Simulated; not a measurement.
# Decaying states in the gap of Ca2NF

Aim: the decay constants that govern tunnelling through Ca2NF.

Main program and level: unnamed code; PBE DFT, plane waves, PAW files, in the first sound run; inputs show where later runs differ.

## (1) The starting structure

It takes space group R-3m (No. 166, trigonal). The conventional cell has a = 3.543 Å, b = 3.543 Å, c = 17.465 Å, α = 90.00°, β = 90.00°, γ = 120.00°. Nearest to Ca lie 3 N at 2.40 Å and 3 F at 2.63 Å. N has 6 Ca at 2.40 Å nearest. F has 6 Ca at 2.63 Å nearest. Farther neighbours and most contacts between anions are not listed.

## (2) Band edges

The energy window and the wavevectors of the next steps follow from the band edges, so these are searched first, off the mesh as well.

input.yaml reads:

```yaml
crystal:
  lattice:
    - [1.7717416102, 1.0229154956, 5.8215205627]
    - [-1.7717416102, 1.0229154956, 5.8215205627]
    - [0.0, -2.0458309912, 5.8215205627]
  atoms:
    - { symbol: Ca, position: [0.261402, 0.261402, 0.261402] }
    - { symbol: Ca, position: [0.738598, 0.738598, 0.738598] }
    - { symbol: "N", position: [0.0, 0.0, 0.0] }
    - { symbol: F, position: [0.5, 0.5, 0.5] }
kpoints:
  mp_grid: { grid: [7, 7, 7] }
  band_path: { path: [VBM, CBM], npoints: 30 }
scf:
  occupations: { method: fixed }
hamiltonian:
  xc: pbe
output:
  eigenvalues: true
```

Launch:

```sh
dft run input.yaml --threads 2 --pin off --max-ram 4096MiB --backend cpu --events-out ev --progress --plain --runs-dir out
```

Numbers of over 12 decimals in the logs are rounded to 6 here.

The program printed:

```text
basis.fft_grid_basis auto: the FFT boxes are laid along the combinations [[1, 0, -1], [0, 1, -1], [0, 0, 1]] of the cell's own vectors, 3.543, 3.543 and 6.171 Å long. The dense box has 24×24×45 points. Along the cell's own vectors, as sized, it would have 45×45×45, 3.52 times as many. Of the 12 symmetry operations that the crystal satisfies within crystal.symmetry.tolerance (time reversal apart; of a slab, those that [...]
Engine: dft, aarch64-unknown-linux-gnu
Pseudopotentials: kind: paw
Pseudopotential: Ca, paw, valence charge 10, recommended cutoff 420 eV (normal), Ca.paw
Pseudopotential: N, paw, valence charge 5, recommended cutoff 420 eV (normal), N.paw
Pseudopotential: F, paw, valence charge 7, recommended cutoff 420 eV (normal), F.paw
Functional definition: PBE
  parameter kappa = 0.804
  parameter beta = 0.066725
  exchange = pbe_x(kappa = kappa, mu = beta*pi^2/3)
  correlation = pbe_c(beta = beta)
Crystal: 4 atoms, lattice volume = 63.304 Å³
Basis set: ecut = 420 eV, 1219 PW (Γ), FFT grids on a1−a3, a2−a3, a3
Bands: 20, of which v1, the nominal top of the filled ones, is band 16 counted from 1 (15 counted from 0)
Symmetry: 12 space group operations
Space group: R-3m (ITA 166), of the structure as read, at distance tolerance 4.0e-5 Å
k-points: 44 of 343
Non-local potential: Ca, projectors of the file, l = 0: 3, l = 1: 2, l = 2: 2
Non-local potential: N, projectors of the file, l = 0: 2, l = 1: 2, l = 2: 1
Non-local potential: F, projectors of the file, l = 0: 2, l = 1: 2, l = 2: 1
PAW form: soft (Blöchl's): semilocal exchange-correlation on the pseudo side does not see the compensation charge
PAW one-centre angular grid: Ca, 110 points (default); XC on 64 Gauss nodes
PAW one-centre angular grid: N, 110 points (default); XC on 64 Gauss nodes
PAW one-centre angular grid: F, 110 points (default); XC on 64 Gauss nodes
Initial density: superposition of atomic densities (neutral atoms: chi_scale 0, normalization atom), corrected by the library's trained network
Initial wavefunctions: pseudopotential atomic-orbital guess
Functional: x = pbe(κ = 0.804, μ = 0.219515), c = pbe(β = 0.066725)
SCF iter   1: F=—  HF=-4831.444071 eV  |F-HF|=—  |Δ(HF+E_count)|=         —  Δρ=2.19e-3  dr2=2.80e-3  ethr=1.77e-3  ⟨swp⟩=4.1  Hψ=3907  notcnv=0  defer=53
preconditioner: auto → none  [insulator: Δε(μ)=1.933 eV  Ē_g=16.897 eV  n_scr=16 (ndim 8)  ℏωp=24.7 eV  f_vac=0.020  ε∞_Penn≈3.1]
SCF iter   2: F=—  HF=-4831.444284 eV  |F-HF|=—  |Δ(HF+E_count)|=   2.12e-4  Δρ=2.11e-3  dr2=2.30e-3  ethr=8.74e-6  ⟨swp⟩=2.8  Hψ=1995  notcnv=0  defer=87
SCF iter   3: F=—  HF=-4831.443855 eV  |F-HF|=—  |Δ(HF+E_count)|=   4.28e-4  Δρ=7.80e-4  dr2=1.81e-4  ethr=7.18e-6  ⟨swp⟩=2.0  Hψ=1267  notcnv=0  defer=87
SCF iter   4: F=—  HF=-4831.443956 eV  |F-HF|=—  |Δ(HF+E_count)|=   1.00e-4  Δρ=4.82e-4  dr2=1.28e-4  ethr=5.64e-7  ⟨swp⟩=2.0  Hψ=1292  notcnv=0  defer=85
SCF iter   5: F=—  HF=-4831.443948 eV  |F-HF|=—  |Δ(HF+E_count)|=   7.65e-6  Δρ=8.99e-5  dr2=2.35e-6  ethr=3.99e-7  ⟨swp⟩=2.0  Hψ=1188  notcnv=0  defer=29
SCF iter   6: F=—  HF=-4831.443950 eV  |F-HF|=—  |Δ(HF+E_count)|=   2.07e-6  Δρ=1.80e-5  dr2=1.18e-7  ethr=7.34e-9  ⟨swp⟩=2.0  Hψ=1166  notcnv=0  defer=19
SCF iter   7: F=-4831.443950 eV  HF=-4831.443950 eV  |F-HF|=1.87e-10  |Δ(HF+E_count)|=   1.57e-7  Δρ=2.58e-6  dr2=2.95e-9  ethr=3.13e-10  ⟨swp⟩=5.7  Hψ=3789  notcnv=0
SCF 1 converged in 7 iterations: F = -4831.443950 eV  dr2 = 2.95e-9
  greatest PAW one-centre occupation: 0.995 electrons in one spin orbital (limit 2), on the Ca atom at site 1 (counted from 0), in its partial waves of l = 0
NSCF: frozen V_eff on 32 k-points
NSCF: frozen V_eff on 32 k-points
[...]
SCF converged after 7 iterations
Free energy (F): -4831.443950 eV
Harris-Foulkes:  -4831.443950 eV  (|F-HF|=1.87e-10)
Internal energy: -4831.443950 eV  (E = F + TS)
E sigma→0 (E₀):  -4831.443950 eV
Fermi energy:    7.767541 eV
--- Per-component energies (eV) ---
  E_band       = -254.657605
  E_kinetic    = 896.451212
  E_local      = -2031.715572  (includes V_loc(G=0)·N_el)
  E_nonlocal   = 246.218777
  E_hartree    = 686.564403
  E_xc         = -417.596916
  E_vxc        = -525.265358  (∫ρ·V_xc dr)
  E_paw        = -2043.890932  (= ΣΔE_a)
  E_vpaw       = -213.476021  (= ΣTr[D̂ρ^β])
  E_aug_tail   = 0.002145  (compensation charges beyond the density's cutoff)
  E_ewald      = -2167.477068
  E_smearing   = -0.000000  (= −TS)
  E_closure    = -0.000000  (closes the sum)
  Σ components = -4831.443950   (vs F -4831.443950, Δ=0.00e0)
--- Band table (eV; the first three rows and the last of 44) ---
  k-point 0: bands = [... 12 lower, 2.3940, 6.6678, 7.7675, 7.7675, 9.7448, 12.4940, 12.4940, 12.7224]
  k-point 1: bands = [... 12 lower, 2.3729, 6.7765, 7.3366, 7.7626, 10.3405, 12.0603, 12.8215, 12.9749]
  k-point 2: bands = [... 12 lower, 2.3242, 6.8180, 7.0928, 7.7487, 11.1918, 11.4263, 12.9470, 13.5631]
  k-point 43: bands = [... 12 lower, 2.3798, 6.4532, 7.4640, 7.7230, 10.8635, 12.0196, 12.4480, 13.1222]
```

The job ended after 14 s (2 threads of Arm Neoverse N1, shared host; peak memory 0.31 GiB).

The column dr2 measures how far the density is from self-consistency, as an energy; F and HF (Harris–Foulkes) agree once it is small.

Numbers from this step:

```
free energy         : -4831.4440 eV
Fermi energy        : 7.768 eV
gap on the k-mesh   : 1.977 eV
gap on path         : 1.977 eV, by band count; negative where bands overlap
direct gap on path  : 1.977 eV
edge places on path : 0, 0 1/A along the path
```

Levels at VBM (eV): -5.83, -5.37, -5.37, -1.10, 0.00, 0.00, 1.98, 4.73, 4.73, 4.95.

The searched edges give 1.98 eV, as on the mesh.

## (3) Complex bands, plane (001), k-mesh 8×8×8

This step: PBE DFT, plane waves, PAW files; complex bands by layer matching along the plane's normal.

The same crystal is laid in a cell whose first two vectors span the (001) plane (indices of the standard conventional cell, whose axes can be ordered otherwise than in the bulk input). At fixed energy and wavevector in the plane the solver finds all kz, real and complex. A few wavevectors are listed, (0, 0) and (0.5, 0) in units of the plane's reciprocal vectors; the slowest state needn't be among them.

input.yaml reads:

```yaml
crystal:
  lattice:
    - [3.5434832204, 0.0, 0.0]
    - [1.7717416102, 3.0687464867, 0.0]
    - [0.0, 2.0458309912, 5.8215205627]
  atoms:
    - { symbol: Ca, position: [0.261402, 0.477196, 0.784206] }
    - { symbol: Ca, position: [0.738598, 0.522804, 0.215794] }
    - { symbol: "N", position: [0.0, 0.0, 0.0] }
    - { symbol: F, position: [0.5, 0.0, 0.5] }
kpoints:
  mp_grid: { grid: [8, 8, 8] }
scf:
  occupations: { method: fixed }
hamiltonian:
  xc: pbe
output:
  eigenvalues: true
  transmission:
    leads: [[0, 0]]
    kpoints: [[0.0, 0.0], [0.5, 0.0]]
    e_range: [-1.0, 2.98]
    de: 0.08
```

The program printed:

```text
[...]
Crystal: 4 atoms, lattice volume = 63.304 Å³
Basis set: ecut = 420 eV, 1219 PW (Γ)
Bands: 20, of which v1, the nominal top of the filled ones, is band 16 counted from 1 (15 counted from 0)
Symmetry: 12 space group operations
[...]
k-points: 65 of 512
[...]
SCF iter   1: F=—  HF=-4831.443980 eV  |F-HF|=—  |Δ(HF+E_count)|=         —  Δρ=2.24e-3  dr2=2.89e-3  ethr=1.77e-3  ⟨swp⟩=4.1  Hψ=5757  notcnv=0  defer=71
[...]
SCF iter   7: F=-4831.443977 eV  HF=-4831.443977 eV  |F-HF|=7.26e-10  |Δ(HF+E_count)|=   1.20e-7  Δρ=3.50e-6  dr2=4.89e-9  ethr=3.13e-10  ⟨swp⟩=5.6  Hψ=5478  notcnv=0
SCF 1 converged in 7 iterations: F = -4831.443977 eV  dr2 = 4.89e-9
[...]
transmission: 9 of 18 steps passed
transmission: 18 of 18 steps passed
SCF converged after 7 iterations
Free energy (F): -4831.443977 eV
[...]
Internal energy: -4831.443977 eV  (E = F + TS)
E sigma→0 (E₀):  -4831.443977 eV
Fermi energy:    7.767416 eV
[...]
--- Band table (eV; the first three rows and the last of 65) ---
  k-point 0: bands = [... 12 lower, 2.3940, 6.6677, 7.7674, 7.7674, 9.7448, 12.4940, 12.4940, 12.7224]
  k-point 1: bands = [... 12 lower, 2.3957, 6.5829, 7.7569, 7.7569, 9.8840, 12.5402, 12.5402, 12.6712]
  k-point 2: bands = [... 12 lower, 2.3998, 6.3940, 7.7316, 7.7316, 10.2257, 12.5402, 12.6667, 12.6667]
  k-point 64: bands = [... 12 lower, 2.1659, 6.8270, 7.2584, 7.4541, 11.8684, 12.2918, 12.3792, 12.9308]
--- Transmission ---
  basis      : 91 plane waves across, 9 finite elements along
  points     : 2, as listed
  energies   : 50 from -1.000000 to 2.920000 eV about the Fermi level, 0.080000 eV apart; the leads are filled to 0.988680 eV, and channels, transmission and decay are at 1.000000 eV
  crystal 0  : Ca2N1F1, at the sites [0, 0], period 5.8215 Å: whole cells are its period
    offset         : up to 0.0000 Å between an atom of the period and one for which it stands
    channels       : 0.000000e0 a spin
    conductance    : none, the energies end too early or step too widely for 300 K: set another output.transmission.e_range or a lower de, or, where they end at an eighth of basis.ecutwfc, a higher one
    slowest decay  : 0.2895 /Å at (0.0000, 0.0000)
```

Elapsed: 21 s, on 2 threads; peak memory 0.33 GiB; 19 s of CPU time.

Numbers from this step:

```yaml
fermi_energy: 7.767 eV
level_to_which_the_leads_are_filled: 0.9887 eV from the Fermi level
decay_constant_at_the_filling_level_zone_centre: 0.2895 Å⁻¹
decay_constant_at_the_filling_level_slowest_listed_point: 0.2895 Å⁻¹
```

K parallel (0, 0); values up to 1.5 1/Å, a degenerate pair printed once or twice; energies at which all values exceed this have no row. The Im kz of the slowest decaying states by energy, zero at the highest filled level on the SCF mesh:

| energy (eV) | decay 1 (Å⁻¹) | decay 2 (Å⁻¹) | decay 3 (Å⁻¹) | decay 4 (Å⁻¹) |
| --- | --- | --- | --- | --- |
| -1.0000 | 0.135 | 0.718 | 1.02 | 1.19 |
| -0.7600 | 0.227 | 0.662 | 1.00 | 1.17 |
| -0.5200 | 0.273 | 0.585 | 0.989 | 1.15 |
| -0.2800 | 0.300 | 0.459 | 0.973 | 1.12 |
| -0.0400 | 0.315 | 0.956 | 1.10 | - |
| 0.2800 | 0.321 | 0.481 | 0.934 | 1.07 |
| 0.5200 | 0.317 | 0.568 | 0.916 | 1.05 |
| 0.7600 | 0.307 | 0.618 | 0.899 | 1.02 |
| 1.0000 | 0.289 | 0.650 | 0.880 | 0.996 |
| 1.2400 | 0.264 | 0.673 | 0.861 | 0.969 |
| 1.4800 | 0.226 | 0.688 | 0.842 | 0.941 |
| 1.7200 | 0.170 | 0.698 | 0.821 | 0.912 |
| 1.9600 | 0.0459 | 0.703 | 0.800 | 0.881 |
| 2.2800 | 0.705 | 0.770 | 0.838 | - |
| 2.5200 | 0.701 | 0.747 | 0.805 | - |
| 2.7600 | 0.693 | 0.721 | 0.771 | - |

K parallel (0.5, 0); values up to 1.5 1/Å, a degenerate pair printed once or twice; energies at which all values exceed this have no row. The Im kz of the slowest decaying states by energy, zero at the highest filled level on the SCF mesh:

| energy (eV) | decay 1 (Å⁻¹) | decay 2 (Å⁻¹) | decay 3 (Å⁻¹) | decay 4 (Å⁻¹) |
| --- | --- | --- | --- | --- |
| -1.00 | 0.371 | 0.680 | 0.960 | 1.19 |
| -0.84 | 0.456 | 0.613 | 0.929 | 1.23 |
| -0.60 | 0.467 | 0.541 | 0.867 | 1.21 |
| -0.44 | 0.279 | 0.585 | 0.809 | 1.19 |
| -0.20 | 0.263 | 0.638 | 0.653 | 1.17 |
| -0.04 | 0.0618 | 0.376 | 0.667 | 1.15 |
| 0.20 | 0.436 | 0.700 | 0.701 | 1.14 |
| 0.36 | 0.452 | 0.717 | 0.787 | 1.12 |
| 0.60 | 0.459 | 0.737 | 0.862 | 1.11 |
| 0.76 | 0.456 | 0.747 | 0.896 | 1.10 |
| 0.92 | 0.449 | 0.754 | 0.922 | 1.09 |
| 1.16 | 0.430 | 0.762 | 0.952 | 1.05 |
| 1.32 | 0.412 | 0.766 | 0.967 | 0.991 |
| 1.56 | 0.379 | 0.769 | 0.943 | 0.984 |
| 1.72 | 0.350 | 0.769 | 0.918 | 0.993 |
| 1.96 | 0.296 | 0.767 | 0.885 | 1.00 |
| 2.12 | 0.249 | 0.764 | 0.865 | 1.01 |
| 2.36 | 0.136 | 0.758 | 0.838 | 1.01 |
| 2.52 | 0.753 | 0.821 | 1.02 | 1.08 |
| 2.76 | 0.742 | 0.797 | 1.02 | 1.04 |
| 2.92 | 0.734 | 0.782 | 1.02 | 1.02 |

At the listed wavevectors the last open channel is at -0.04 eV and the next at +2.04 eV on the grid. At +1.00 eV, the grid energy nearest the filling level (the middle of the gap on the SCF mesh), the slowest state at the listed wavevectors decays with κ = 0.289 Å⁻¹, its amplitude falling by e over 3.5 Å. Through 1 nm of this crystal that state's transmission falls by exp(−2 × 0.289 Å⁻¹ × 10 Å) = 0.0031.

## (4) Decay over the two-dimensional zone

The listed points could miss the slowest state, so one energy near mid-gap is solved on a mesh of 22×22.

input.yaml, as its differences from that of step 3:

```diff
@@ -18,6 +18,2 @@
   eigenvalues: true
-  transmission:
-    leads: [[0, 0]]
-    kpoints: [[0.0, 0.0], [0.5, 0.0]]
-    e_range: [-1.0, 2.98]
-    de: 0.08
+  transmission: { leads: [[0, 0]], kmesh: [22, 22], e_range: [0.99, 1.0], de: 0.05 }
```

The program printed:

```text
[...]
Crystal: 4 atoms, lattice volume = 63.304 Å³
Basis set: ecut = 420 eV, 1219 PW (Γ)
Bands: 20, of which v1, the nominal top of the filled ones, is band 16 counted from 1 (15 counted from 0)
Symmetry: 12 space group operations
[...]
k-points: 65 of 512
[...]
SCF iter   1: F=—  HF=-4831.443980 eV  |F-HF|=—  |Δ(HF+E_count)|=         —  Δρ=2.24e-3  dr2=2.89e-3  ethr=1.77e-3  ⟨swp⟩=4.1  Hψ=5757  notcnv=0  defer=71
[...]
SCF iter   7: F=-4831.443977 eV  HF=-4831.443977 eV  |F-HF|=7.26e-10  |Δ(HF+E_count)|=   1.20e-7  Δρ=3.50e-6  dr2=4.89e-9  ethr=3.13e-10  ⟨swp⟩=5.6  Hψ=5478  notcnv=0
SCF 1 converged in 7 iterations: F = -4831.443977 eV  dr2 = 4.89e-9
[...]
transmission: 64 of 416 steps passed
transmission: 96 of 416 steps passed
[...]
transmission: 416 of 416 steps passed
SCF converged after 7 iterations
Free energy (F): -4831.443977 eV
[...]
Internal energy: -4831.443977 eV  (E = F + TS)
E sigma→0 (E₀):  -4831.443977 eV
Fermi energy:    7.767416 eV
[...]
--- Band table (eV; the first three rows and the last of 65) ---
  k-point 0: bands = [... 12 lower, 2.3940, 6.6677, 7.7674, 7.7674, 9.7448, 12.4940, 12.4940, 12.7224]
  k-point 1: bands = [... 12 lower, 2.3957, 6.5829, 7.7569, 7.7569, 9.8840, 12.5402, 12.5402, 12.6712]
  k-point 2: bands = [... 12 lower, 2.3998, 6.3940, 7.7316, 7.7316, 10.2257, 12.5402, 12.6667, 12.6667]
  k-point 64: bands = [... 12 lower, 2.1659, 6.8270, 7.2584, 7.4541, 11.8684, 12.2918, 12.3792, 12.9308]
--- Transmission ---
  basis      : 91 plane waves across, 8 finite elements along
  points     : 52, standing for a mesh of 22 x 22
  energies   : 1 from 0.990000 to 0.990000 eV about the Fermi level; the leads are filled to 0.988680 eV, and channels, transmission and decay are at 0.990000 eV
  crystal 0  : Ca2N1F1, at the sites [0, 0], period 5.8215 Å: whole cells are its period
[...]
channels       : 0.000000e0 a spin
    conductance    : none, crystal 0 has no channel at the energies, or these end too early or step too widely for 300 K: set another output.transmission.e_range or a lower de, or, where they end at an eighth of basis.ecutwfc, a higher one
    slowest decay  : 0.2904 /Å at (0.0000, 0.0000)
```

It took 25 s on 2 threads; peak memory 0.35 GiB.

This step gave:

```
least decay constant on the mesh : 0.2904 Å⁻¹
```

Slowest decay constant (1/Å; 0 where a channel is open) over k1 and k2. At 0.9900 eV from the Fermi level.

Ten even steps from '0' (0.290) to '9' (0.729):
```
3446787644334456765443
4457887544444667766444
5678987654456766676544
6789987656665666656665
7888887667545565545766
7777777766544554456677
6656667665444544456676
5445566665434434566665
4444676555421245556764
3344655444100144455644
3345644432000234446543
3446554441001444556443
4467655542124555676444
5566665434434566665544
6676654445444566766656
7776654455445667777777
7667545565545766788888
6566656666566656789987
5445676667654456789876
4444667766444445788754
3344567654433446787644
3345677654333456776543
```
Columns: k1 (b1) from -0.5 to 0.455; rows upwards: k2 (b2) from -0.5 to 0.455.

The least value on the mesh is 0.290 Å⁻¹ at +0.99 eV. At that energy the listed points give about 0.290 Å⁻¹ by interpolation, so the mesh holds no clearly slower state.

(Part 1 of 2 ends here.)

[Logs are printed without paths, hosts, clocks, repeated set-up lines and the standing remarks that a program may print on its own settings, such as how far it seeks lower states.]

[Hosts, paths, dates, database ids (printed as entryN), source tags and the programs' standing remarks are cut or masked in the printed files.]
